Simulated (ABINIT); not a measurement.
**Excitons of TiO2 (Rutile) on ever denser meshes**

Aim: follow the lowest exciton of TiO2 (Rutile) as the mesh is refined.

Method: LDA and many-body steps on it, plane waves, in ABINIT 10.8.3.

## 1. The starting structure

The structure is tetragonal, space group P4_2/mnm (No. 136). Conventional cell: a = 4.592 Å, b = 4.592 Å, c = 2.957 Å, α = 90.00°, β = 90.00°, γ = 90.00°. Ti has 6 O at 1.95 to 1.98 Å nearest. O has 3 Ti at 1.95 to 1.98 Å nearest. Farther neighbours and most contacts between anions are not listed.

The cell and positions come from the Crystallography Open Database and are kept as given unless a step says otherwise.

## 2. Empty states on the mesh, 4×4×4 mesh, 106 bands

This step: ABINIT 10.8.3; DFT, LDA, plane waves, norm-conserving pseudopotentials.

The sums over transitions need many empty states on a uniform mesh; this step solves for them.

Input file run.abi:

```
acell 3*1.0 Angstrom
rprim 
  4.592200000000 0.000000000000 0.000000000000
  0.000000000000 4.592200000000 0.000000000000
  0.000000000000 0.000000000000 2.957400000000
ntypat 2
znucl 22 8
natom 6
typat 1 1 2 2 2 2
xred 
  0.000000000000 0.000000000000 0.000000000000
  0.500000000000 0.500000000000 0.500000000000
  0.304960000000 0.304960000000 0.000000000000
  0.195040000000 0.804960000000 0.500000000000
  0.695040000000 0.695040000000 0.000000000000
  0.804960000000 0.195040000000 0.500000000000
pp_dirpath "pseudos"
pseudos "Ti.upf, O.upf"
ecut 38
ngkpt 4 4 4
nshiftk 1
shiftk 0 0 0
kptopt 1
chksymbreak 0
iscf -2
irdden 1
istwfk *1
nband 106
nbdbuf 8
tolwfr 1e-09
nstep 60
prtvol 0
indata_prefix "in"
outdata_prefix "out"
tmpdata_prefix "tmp"
```

Command:

```
OMP_NUM_THREADS=1 mpirun -n 4 abinit run.abi > log
```

Numbers of over 12 decimals in the logs are rounded to 6 here.

Output:

```text
.Version 10.8.3 of ABINIT. v10.8.2 released Aug 2026.

 Symmetries : space group P4_2/m n m (#136); Bravais tP (primitive tetrag.)
[... echo of the input left out ...]
== DATASET  1 ==================================================================
-   mpi_nproc: 4, omp_nthreads: 1 (-1 if OMP is not activated)

--- !DatasetInfo
iteration_state: {dtset: 1, }
dimensions: {natom: 6, nkpt: 18, mband: 106, nsppol: 1, nspinor: 1, nspden: 1, mpw: 4748, }
cutoff_energies: {ecut:  38.0, pawecutdg:  -1.0, }
[...]
2.07373    2.10371    2.10371    2.13330    2.13330    2.15254    2.17799    2.19696
   2.23614    2.23614    2.25103    2.26148    2.31378    2.34965    2.34965    2.38730
   2.38732    2.41831
 prteigrs : prtvol=0 or 1, do not print more k-points.

== END DATASET(S) ==============================================================
================================================================================

 -outvars: echo values of variables after computation  --------
            nband         106
             nkpt          18
          spgroup         136
 [... the other variables as echoed above ...]

 Calculation completed.
```

Wall time 60 s (4 MPI ranks of Arm Neoverse V2, shared host); peak memory 0.41 GiB; 4 min of CPU time.

Numbers from this step:

| Property | Result |
| --- | --- |
| gap | 1.836 eV |
| k of the valence top | 0, 0, 0 |
| k of the conduction bottom | 0, 0, 0 |
| least direct gap | 1.836 eV |
| k points computed | 18 |
| lowest point of the top converged band, above the valence top | 52.7384 eV |

On this mesh the gap is 1.836 eV.

The density comes from a self-consistent run that is not shown.

## 3. Screening, 4×4×4 mesh, 98 bands, screening to 130.6 eV

The RPA dielectric matrix is built and inverted for each q.

This step: RPA screening on LDA, plane waves, norm-conserving pseudopotentials.

Edit run.abi of step 2 so:

```diff
@@ -24,10 +24,11 @@
 chksymbreak 0
-iscf -2
-irdden 1
 istwfk *1
-nband 106
-nbdbuf 8
-tolwfr 1e-09
-nstep 60
-prtvol 0
+occopt 1
+irdwfk 1
+optdriver 3
+nband 98
+ecuteps 4.8
+inclvkb 2
+awtr 1
+symchi 1
 indata_prefix "in"
```

Output:

```text
.Version 10.8.3 of ABINIT. v10.8.2 released Aug 2026.

 Symmetries : space group P4_2/m n m (#136); Bravais tP (primitive tetrag.)
[... echo of the input left out ...]
== DATASET  1 ==================================================================
-   mpi_nproc: 4, omp_nthreads: 1 (-1 if OMP is not activated)

--- !DatasetInfo
iteration_state: {dtset: 1, }
dimensions: {natom: 6, nkpt: 18, mband: 98, nsppol: 1, nspinor: 1, nspden: 1, mpw: 4748, }
cutoff_energies: {ecut:  38.0, pawecutdg:  -1.0, }
[...]
--------------------------------------------------------------------------------
[... chi0 elements left out ...]
 For q-point:  0.000010 0.000020 0.000030
  dielectric constant =   8.9259
  dielectric constant without local fields =   9.3310

  Average fulfillment of the sum rule on Im[epsilon] for q-point    1 :     51.52  [%]
[... wings left out ...]
  q-point number  2        q = ( 0.250000, 0.000000, 0.000000) [r.l.u.]
--------------------------------------------------------------------------------
[... chi0 elements left out ...]
  Average fulfillment of the sum rule on Im[epsilon] for q-point    2 :     65.44  [%]

 [... 16 further q-points ...]
```

It took 2.6 min on 4 MPI ranks; peak memory 2.1 GiB.

This step gave:

```yaml
eps_infinity_with_local_fields_on_this_mesh_along_the_program_s_q_direction: 8.926
the_same_without_local_fields: 9.331
plasma_frequency: 32.58 eV
plane_waves_in_the_screening_matrix: 201
```

Local fields lower ε∞ by 4 %. On a Γ-centred mesh this coarse the value itself is usually too large, while a short band sum pulls it down.

## 4. Self-energy, 4×4×4 mesh, 98 bands, screening to 130.6 eV

The self-energy is evaluated for the states that the input lists, and the levels follow from it, in one-shot runs by the linearised quasiparticle equation.

This step: G0W0 on LDA, plane waves, norm-conserving pseudopotentials.

Edit run.abi of step 3 so:

```diff
@@ -27,8 +27,15 @@
 irdwfk 1
-optdriver 3
+optdriver 4
 nband 98
+gwcalctyp 0
+ecutsigx 38
+symsigma 1
+nkptgw 1
+kptgw 
+  0.0000000000 0.0000000000 0.0000000000
+bdgw 
+  22 26
 ecuteps 4.8
-inclvkb 2
-awtr 1
-symchi 1
+irdscr 1
+ppmodel 1
 indata_prefix "in"
```

Output:

```text
.Version 10.8.3 of ABINIT. v10.8.2 released Aug 2026.

 Symmetries : space group P4_2/m n m (#136); Bravais tP (primitive tetrag.)
[... echo of the input left out ...]
== DATASET  1 ==================================================================
-   mpi_nproc: 4, omp_nthreads: 1 (-1 if OMP is not activated)

--- !DatasetInfo
iteration_state: {dtset: 1, }
dimensions: {natom: 6, nkpt: 18, mband: 98, nsppol: 1, nspinor: 1, nspden: 1, mpw: 4748, }
cutoff_energies: {ecut:  38.0, pawecutdg:  -1.0, }
[...]
24   5.252 -20.169 -24.942   5.045   0.764  -0.310 -19.961   0.208   5.459
       25   7.087 -20.077 -12.040  -5.717   0.780  -0.281 -18.266   1.810   8.898
       26   7.371 -19.692 -12.025  -5.451   0.782  -0.279 -17.960   1.732   9.103

== END DATASET(S) ==============================================================
================================================================================

 -outvars: echo values of variables after computation  --------
           etotal      0.0000000000E+00
            nband          98
             nkpt          18
          spgroup         136
 [... the other variables as echoed above ...]

 Calculation completed.
```

Wall time 6.7 s (4 MPI ranks); peak memory 1.4 GiB.

Numbers from this step:

| Item | Value |
| --- | --- |
| G0W0 gap on the points computed | 3.439 eV |
| starting gap on the mesh | 1.836 eV |
| k of the valence top | 0, 0, 0 |
| k of the conduction bottom | 0, 0, 0 |
| least direct G0W0 gap on the computed points | 3.439 eV |

The gap on the mesh goes from 1.84 eV to 3.44 eV, a correction of +1.60 eV.

The gap opens by 1.603 eV; the next steps shift the empty bands rigidly by 1.603 eV.

## 5. Excitons

Optical absorption needs the electron-hole interaction, solved here in a basis of vertical transitions on the mesh.

This step: Bethe-Salpeter equation on LDA with a scissors shift, plane waves, norm-conserving pseudopotentials.

Edit run.abi of step 4 so:

```diff
@@ -27,15 +27,17 @@
 irdwfk 1
-optdriver 4
-nband 98
-gwcalctyp 0
-ecutsigx 38
-symsigma 1
-nkptgw 1
-kptgw 
-  0.0000000000 0.0000000000 0.0000000000
-bdgw 
-  22 26
-ecuteps 4.8
+optdriver 99
+bs_calctype 1
+mbpt_sciss 1.603 eV
+bs_loband 19
+nband 30
+bs_exchange_term 1
+bs_coulomb_term 11
+bs_coupling 0
+bs_algorithm 1
+bs_freq_mesh 0 6 0.05 eV
+zcut 0.1 eV
+ecuteps 3
+ecutwfn 19
+inclvkb 2
 irdscr 1
-ppmodel 1
 indata_prefix "in"
```

Output:

```text
.Version 10.8.3 of ABINIT. v10.8.2 released Aug 2026.

 Symmetries : space group P4_2/m n m (#136); Bravais tP (primitive tetrag.)
[... echo of the input left out ...]
== DATASET  1 ==================================================================
-   mpi_nproc: 4, omp_nthreads: 1 (-1 if OMP is not activated)

--- !DatasetInfo
iteration_state: {dtset: 1, }
dimensions: {natom: 6, nkpt: 18, mband: 30, nsppol: 1, nspinor: 1, nspden: 1, mpw: 1680, }
cutoff_energies: {ecut:  19.0, pawecutdg:  -1.0, }
electrons: {nelect:   4.80000000E+01, charge:   0.00000000E+00, occopt:   1.00000000E+00, tsmear:   1.00000000E-02, }

 Exciton: Calculation of dielectric properties by solving the Bethe-Salpeter equation
 in frequency domain and reciprocal space on a transitions basis set.
 Based on a program developed by L. Reining, V. Olevano, F. Sottile,
 S. Albrecht, and G. Onida. Incorporated in ABINIT by M. Giantomassi.

.Using double precision arithmetic ; gwpc =  8

[... cell and pseudopotentials left out ...]
--------------------------------------------------------------------------------

 ==== K-mesh for the wavefunctions ====
 Number of points in the irreducible wedge :    18
[... list of points left out ...]
 Together with 16 symmetry operations and time-reversal symmetry
 yields    64 points in the full Brillouin Zone.

 ==== Q-mesh for the screening function ====
 Number of points in the irreducible wedge :    18
[... list of points left out ...]
 Together with 16 symmetry operations and time-reversal symmetry
 yields    64 points in the full Brillouin Zone.

 vcoul_init : cutoff-mode = AUXILIARY_FUNCTION
 q-points for optical limit:   1
     1)      0.000010    0.000020    0.000030
 setmesh: FFT mesh size selected  =    30x   30x   20
          total number of points  =        18000

 ==== Fundamental parameters for the solution of the Bethe-Salpeter equation: ====
 Algorithm: Direct diagonalization.
 Dimension of the v, W matrices,  npweps  = 105
 Cutoff for the wavefunctions,    npwwfn  = 1651
 Number of k-points in the IBZ,   nkibz   = 18
 Highest empty band included,     nband   = 30
 === Spin UP ===
 Number of resonant transitions          2304
 Lowest occupied state                   19
 Highest occupied state                  24
 Lowest unoccupied state                 25
 Highest unoccupied state                30
 Minimum frequency [eV]           Emin    =   0.00
 Maximum frequency [eV]           Emax    =   6.00
 Frequency step [eV]              dE      =   0.05
 Lorentzian broadening [eV]       eta     =   0.10
 RPA L0 with KS energies and KS wavefunctions
 Scissors operator energy [eV] =          1.60
 Local fields effects (v term) included
 Excitonic effects (W term) included
 Full W_GG' included
 W is read from an external SCR file
 Resonant-only calculation (Hermitian case)

 Calculating epsilon_Macro(q-->0,w), along the following directions:
 q = (  1.381147  0.000000  0.000000) [r.l.u.]
 q = (  0.000000  1.381147  0.000000) [r.l.u.]
 q = (  0.000000  0.000000  0.889465) [r.l.u.]
 q = (  1.381147  0.000000  0.000000) [r.l.u.]
 q = (  0.000000  1.381147  0.000000) [r.l.u.]
 q = (  0.000000  0.000000  0.889465) [r.l.u.]
 Number of electrons calculated from density =   47.9578; Expected =   48.0000
 average of density, n =  0.113949
 r_s =    1.2796
 omega_plasma =   32.5620 [eV]

. Writing resonant excitonic Hamiltonian on file out_BSR; file size=   0.04 [Gb].
 Direct diagonalization of the resonant excitonic Hamiltonian, Matrix size= 2304
. Using LAPACK sequential version.
 Excitonic eigenvalues in eV up to n=   32
   3.14233   3.42076   3.56018   3.58776   3.58802   3.66023   3.66625   3.66684
   3.69373   3.74410   3.74432   3.75207   3.75851   3.78491   3.78535   3.85317
   3.87321   3.88247   3.89932   3.89949   3.93729   4.00776   4.00818   4.01613
   4.01687   4.02005   4.02014   4.06365   4.06803   4.06868   4.09096   4.09583

 First excitonic eigenvalue=    3.14 [eV]
 Last  excitonic eigenvalue=    9.07 [eV]

 GW  direct gap       3.44  0.00 [eV]
 EXC direct gap       3.14  0.00 [eV]
 EXC binding energy   0.30  0.00 [eV]

 Excitonic eigenvalues up to the GW energy gap [eV]
  1 (  3.14  0.00)
  2 (  3.42  0.00)

 Macroscopic dielectric function:
 omega [eV] <KS_RPA_nlf>  <GW_RPA_nlf>  <BSE>
   0.0000   5.6593   0.0000   4.2251   0.0000   4.5829   0.0000
   0.0500   5.6602   0.0039   4.2254   0.0012   4.5833   0.0017
   0.1000   5.6631   0.0078   4.2263   0.0024   4.5845   0.0033
   0.1500   5.6680   0.0117   4.2278   0.0036   4.5866   0.0050
   0.2000   5.6748   0.0156   4.2299   0.0048   4.5895   0.0067
   0.2500   5.6835   0.0196   4.2326   0.0060   4.5933   0.0084
   0.3000   5.6943   0.0237   4.2359   0.0072   4.5979   0.0101
   0.3500   5.7071   0.0278   4.2398   0.0084   4.6033   0.0118
   0.4000   5.7220   0.0320   4.2443   0.0097   4.6096   0.0135
   0.4500   5.7390   0.0363   4.2494   0.0109   4.6168   0.0153

 Writing KS-RPA macroscopic dielectric function without local fields to file: out_RPA_NLF_MDF
 Writing GW-RPA macroscopic dielectric function without local fields to file: out_GW_NLF_MDF
 Writing EXC Macroscopic dielectric function to file: out_EXC_MDF

== END DATASET(S) ==============================================================
================================================================================

 -outvars: echo values of variables after computation  --------
           etotal      0.0000000000E+00
            nband          30
             nkpt          18
          spgroup         136
 [... the other variables as echoed above ...]

 Calculation completed.
```

It took 2.2 min on 4 MPI ranks; peak memory 0.6 GiB.

This step gave:

```
direct gap of the transition levels                            : 3.439 eV
transitions in the window                                      : 2304
first strong exciton (over a fiftieth of the strongest listed) : 3.588 eV
lowest state                                                   : 3.142 eV
binding of the lowest state below the direct gap               : 0.2967 eV
Coulomb term of one mesh cell                                  : 0.2888 eV
```

The binding is 1.0 times the screened Coulomb term of one mesh cell (0.29 eV), so it is not shown settled.

The lowest state lies at 3.142 eV, 0.297 eV under the direct gap.

Lines within 3 meV are set at the lowest of them, and the highest group, which the list may cut short, is left out. Lines of the exciton spectrum (strongest = 100):

```csv
position (eV),lines merged,"oscillator strength, relative"
3.142,1,0.0
3.421,1,0.0
3.560,1,0.2
3.588,2,100
3.660,1,0.1
3.666,2,7.8
3.694,1,0.1
3.744,2,32
3.752,1,0.0
3.759,1,0.0
3.785,2,0.2
```

The ε₂ has structure finer than the step of the table below, so its rows give means over 0.2 eV, whole bins alone (the curve runs from 0 to 5.95 eV). Peaks (eV: height): BSE 4.20: 17.8; no electron-hole interaction 4.55: 14.4, 5.30: 11.5, 5.90: 11.0; Kohn-Sham, no shift 2.95: 14.3, 3.70: 11.5, 4.30: 10.9.

Mean over the three Cartesian directions of q; broadening 0.1 eV; transition window only. Limits: finite bands, cutoff and mesh; coarse k mesh; exciton not shown settled in the k mesh. ε₂ against photon energy; means over each step:

```csv
photon energy (eV),BSE,no electron-hole interaction,"Kohn-Sham, no shift"
0.2,0.00667,0.00479,0.0156
0.4,0.0135,0.00970,0.0321
0.6,0.0207,0.0148,0.0501
0.8,0.0284,0.0202,0.0709
1.0,0.0369,0.0260,0.0960
1.2,0.0465,0.0324,0.128
1.4,0.0575,0.0395,0.171
1.6,0.0706,0.0477,0.234
1.8,0.0864,0.0572,0.336
2.0,0.106,0.0686,0.546
2.2,0.131,0.0823,1.27
2.4,0.165,0.0995,2.28
2.6,0.212,0.121,4.78
2.8,0.282,0.151,9.07
3.0,0.394,0.191,13.2
3.2,0.607,0.252,8.55
3.4,1.18,0.351,7.52
3.6,2.86,0.557,10.7
3.8,6.96,1.27,10.1
4.0,11.3,2.28,8.29
4.2,16.4,4.73,9.89
4.4,11.0,8.98,10.2
4.6,8.30,13.2,8.57
4.8,8.90,8.61,6.49
5.0,8.58,7.50,5.13
5.2,7.97,10.6,3.41
5.4,8.53,10.2,2.59
5.6,8.72,8.30,2.20
5.8,6.48,9.86,2.90
```

## 6. Model screening

Edit run.abi of step 5 so:

```diff
@@ -30,6 +30,6 @@
 mbpt_sciss 1.603 eV
-bs_loband 19
-nband 30
+bs_loband 23
+nband 25
 bs_exchange_term 1
-bs_coulomb_term 11
+bs_coulomb_term 21
 bs_coupling 0
@@ -41,3 +41,4 @@
 inclvkb 2
-irdscr 1
+mdf_epsinf 8.93
+irdden 1
 indata_prefix "in"
```

Output:

```text
.Version 10.8.3 of ABINIT. v10.8.2 released Aug 2026.

 Symmetries : space group P4_2/m n m (#136); Bravais tP (primitive tetrag.)
[... echo of the input left out ...]
== DATASET  1 ==================================================================
-   mpi_nproc: 4, omp_nthreads: 1 (-1 if OMP is not activated)

--- !DatasetInfo
iteration_state: {dtset: 1, }
dimensions: {natom: 6, nkpt: 18, mband: 25, nsppol: 1, nspinor: 1, nspden: 1, mpw: 1680, }
cutoff_energies: {ecut:  19.0, pawecutdg:  -1.0, }
electrons: {nelect:   4.80000000E+01, charge:   0.00000000E+00, occopt:   1.00000000E+00, tsmear:   1.00000000E-02, }

 Exciton: Calculation of dielectric properties by solving the Bethe-Salpeter equation
 in frequency domain and reciprocal space on a transitions basis set.
 Based on a program developed by L. Reining, V. Olevano, F. Sottile,
 S. Albrecht, and G. Onida. Incorporated in ABINIT by M. Giantomassi.

.Using double precision arithmetic ; gwpc =  8

[... cell and pseudopotentials left out ...]
--------------------------------------------------------------------------------

 ==== K-mesh for the wavefunctions ====
 Number of points in the irreducible wedge :    18
[... list of points left out ...]
 Together with 16 symmetry operations and time-reversal symmetry
 yields    64 points in the full Brillouin Zone.

 ==== Q-mesh for the screening function ====
 Number of points in the irreducible wedge :    18
[... list of points left out ...]
 Together with 16 symmetry operations and time-reversal symmetry
 yields    64 points in the full Brillouin Zone.

 vcoul_init : cutoff-mode = AUXILIARY_FUNCTION
 q-points for optical limit:   1
     1)      0.000010    0.000020    0.000030
 setmesh: FFT mesh size selected  =    30x   30x   20
[...]
q = (  0.000000  0.000000  0.889465) [r.l.u.]
 Number of electrons calculated from density =   47.9578; Expected =   48.0000
 average of density, n =  0.113949
 r_s =    1.2796
 omega_plasma =   32.5620 [eV]

. Writing resonant excitonic Hamiltonian on file out_BSR; file size=   0.00 [Gb].
 Direct diagonalization of the resonant excitonic Hamiltonian, Matrix size= 128
. Using LAPACK sequential version.
 Excitonic eigenvalues in eV up to n=   32
   3.17135   3.61212   3.62875   3.65451   3.66815   3.67520   3.74690   3.74749
   3.74795   3.75198   3.93325   3.94474   4.03550   4.03679   4.03820   4.03840
   4.06500   4.06628   4.08539   4.09213   4.23611   4.24685   4.24893   4.25303
   4.25339   4.25370   4.25803   4.25898   4.26147   4.26234   4.26462   4.26861

 First excitonic eigenvalue=    3.17 [eV]
 Last  excitonic eigenvalue=    5.78 [eV]

 GW  direct gap       3.44  0.00 [eV]
 EXC direct gap       3.17  0.00 [eV]
 EXC binding energy   0.27  0.00 [eV]

 Excitonic eigenvalues up to the GW energy gap [eV]
  1 (  3.17  0.00)

 Macroscopic dielectric function:
 omega [eV] <KS_RPA_nlf>  <GW_RPA_nlf>  <BSE>
   0.0000   2.1769   0.0000   1.7652   0.0000   1.8233   0.0000
   0.0500   2.1773   0.0014   1.7652   0.0004   1.8234   0.0005
   0.1000   2.1783   0.0027   1.7655   0.0007   1.8237   0.0009
[...]
0.4000   2.1991   0.0114   1.7710   0.0030   1.8306   0.0037
   0.4500   2.2051   0.0129   1.7726   0.0034   1.8326   0.0042

 Writing KS-RPA macroscopic dielectric function without local fields to file: out_RPA_NLF_MDF
 Writing GW-RPA macroscopic dielectric function without local fields to file: out_GW_NLF_MDF
 Writing EXC Macroscopic dielectric function to file: out_EXC_MDF

== END DATASET(S) ==============================================================
================================================================================

 -outvars: echo values of variables after computation  --------
           etotal      0.0000000000E+00
            nband          25
             nkpt          18
          spgroup         136
 [... the other variables as echoed above ...]

 Calculation completed.
```

The job ended after 4.5 s (4 MPI ranks; peak memory 0.49 GiB).

This step gave:

* direct gap of the transition levels: 3.439 eV
* transitions in the window: 128
* first strong exciton (over a fiftieth of the strongest listed): 3.629 eV
* lowest state: 3.171 eV
* binding of the lowest state below the direct gap: 0.2677 eV
* Coulomb term of one mesh cell: 0.2888 eV

The binding is 0.93 times the screened Coulomb term of one mesh cell (0.29 eV), so it is not shown settled.

The lowest state lies at 3.171 eV, 0.268 eV under the direct gap.

(Part 1 of 3 ends here.)

[Paths, hosts, dates, memory and timing lines, banners, echoed tables and standing remarks are left out of the program output.]

[Logs are printed without paths, hosts, clocks, repeated set-up lines and the standing remarks that a program may print on its own settings, such as how far it seeks lower states.]

[Runs of the session that timed out or met a known fault of the program may be left out.]

[Hosts, paths, dates, database ids (printed as entryN), source tags and the programs' standing remarks are cut or masked in the printed files.]

[G0W0 gaps are taken among the corrected bands and points alone; a level outside them can change the order at an edge.]

[Where the unnamed code stands beside ABINIT at settings called matched, ABINIT's density can come from a denser mesh and the files from another edition; pairs whose starting gaps differed by over 0.03 eV were left out, so agreement reads better than it is.]
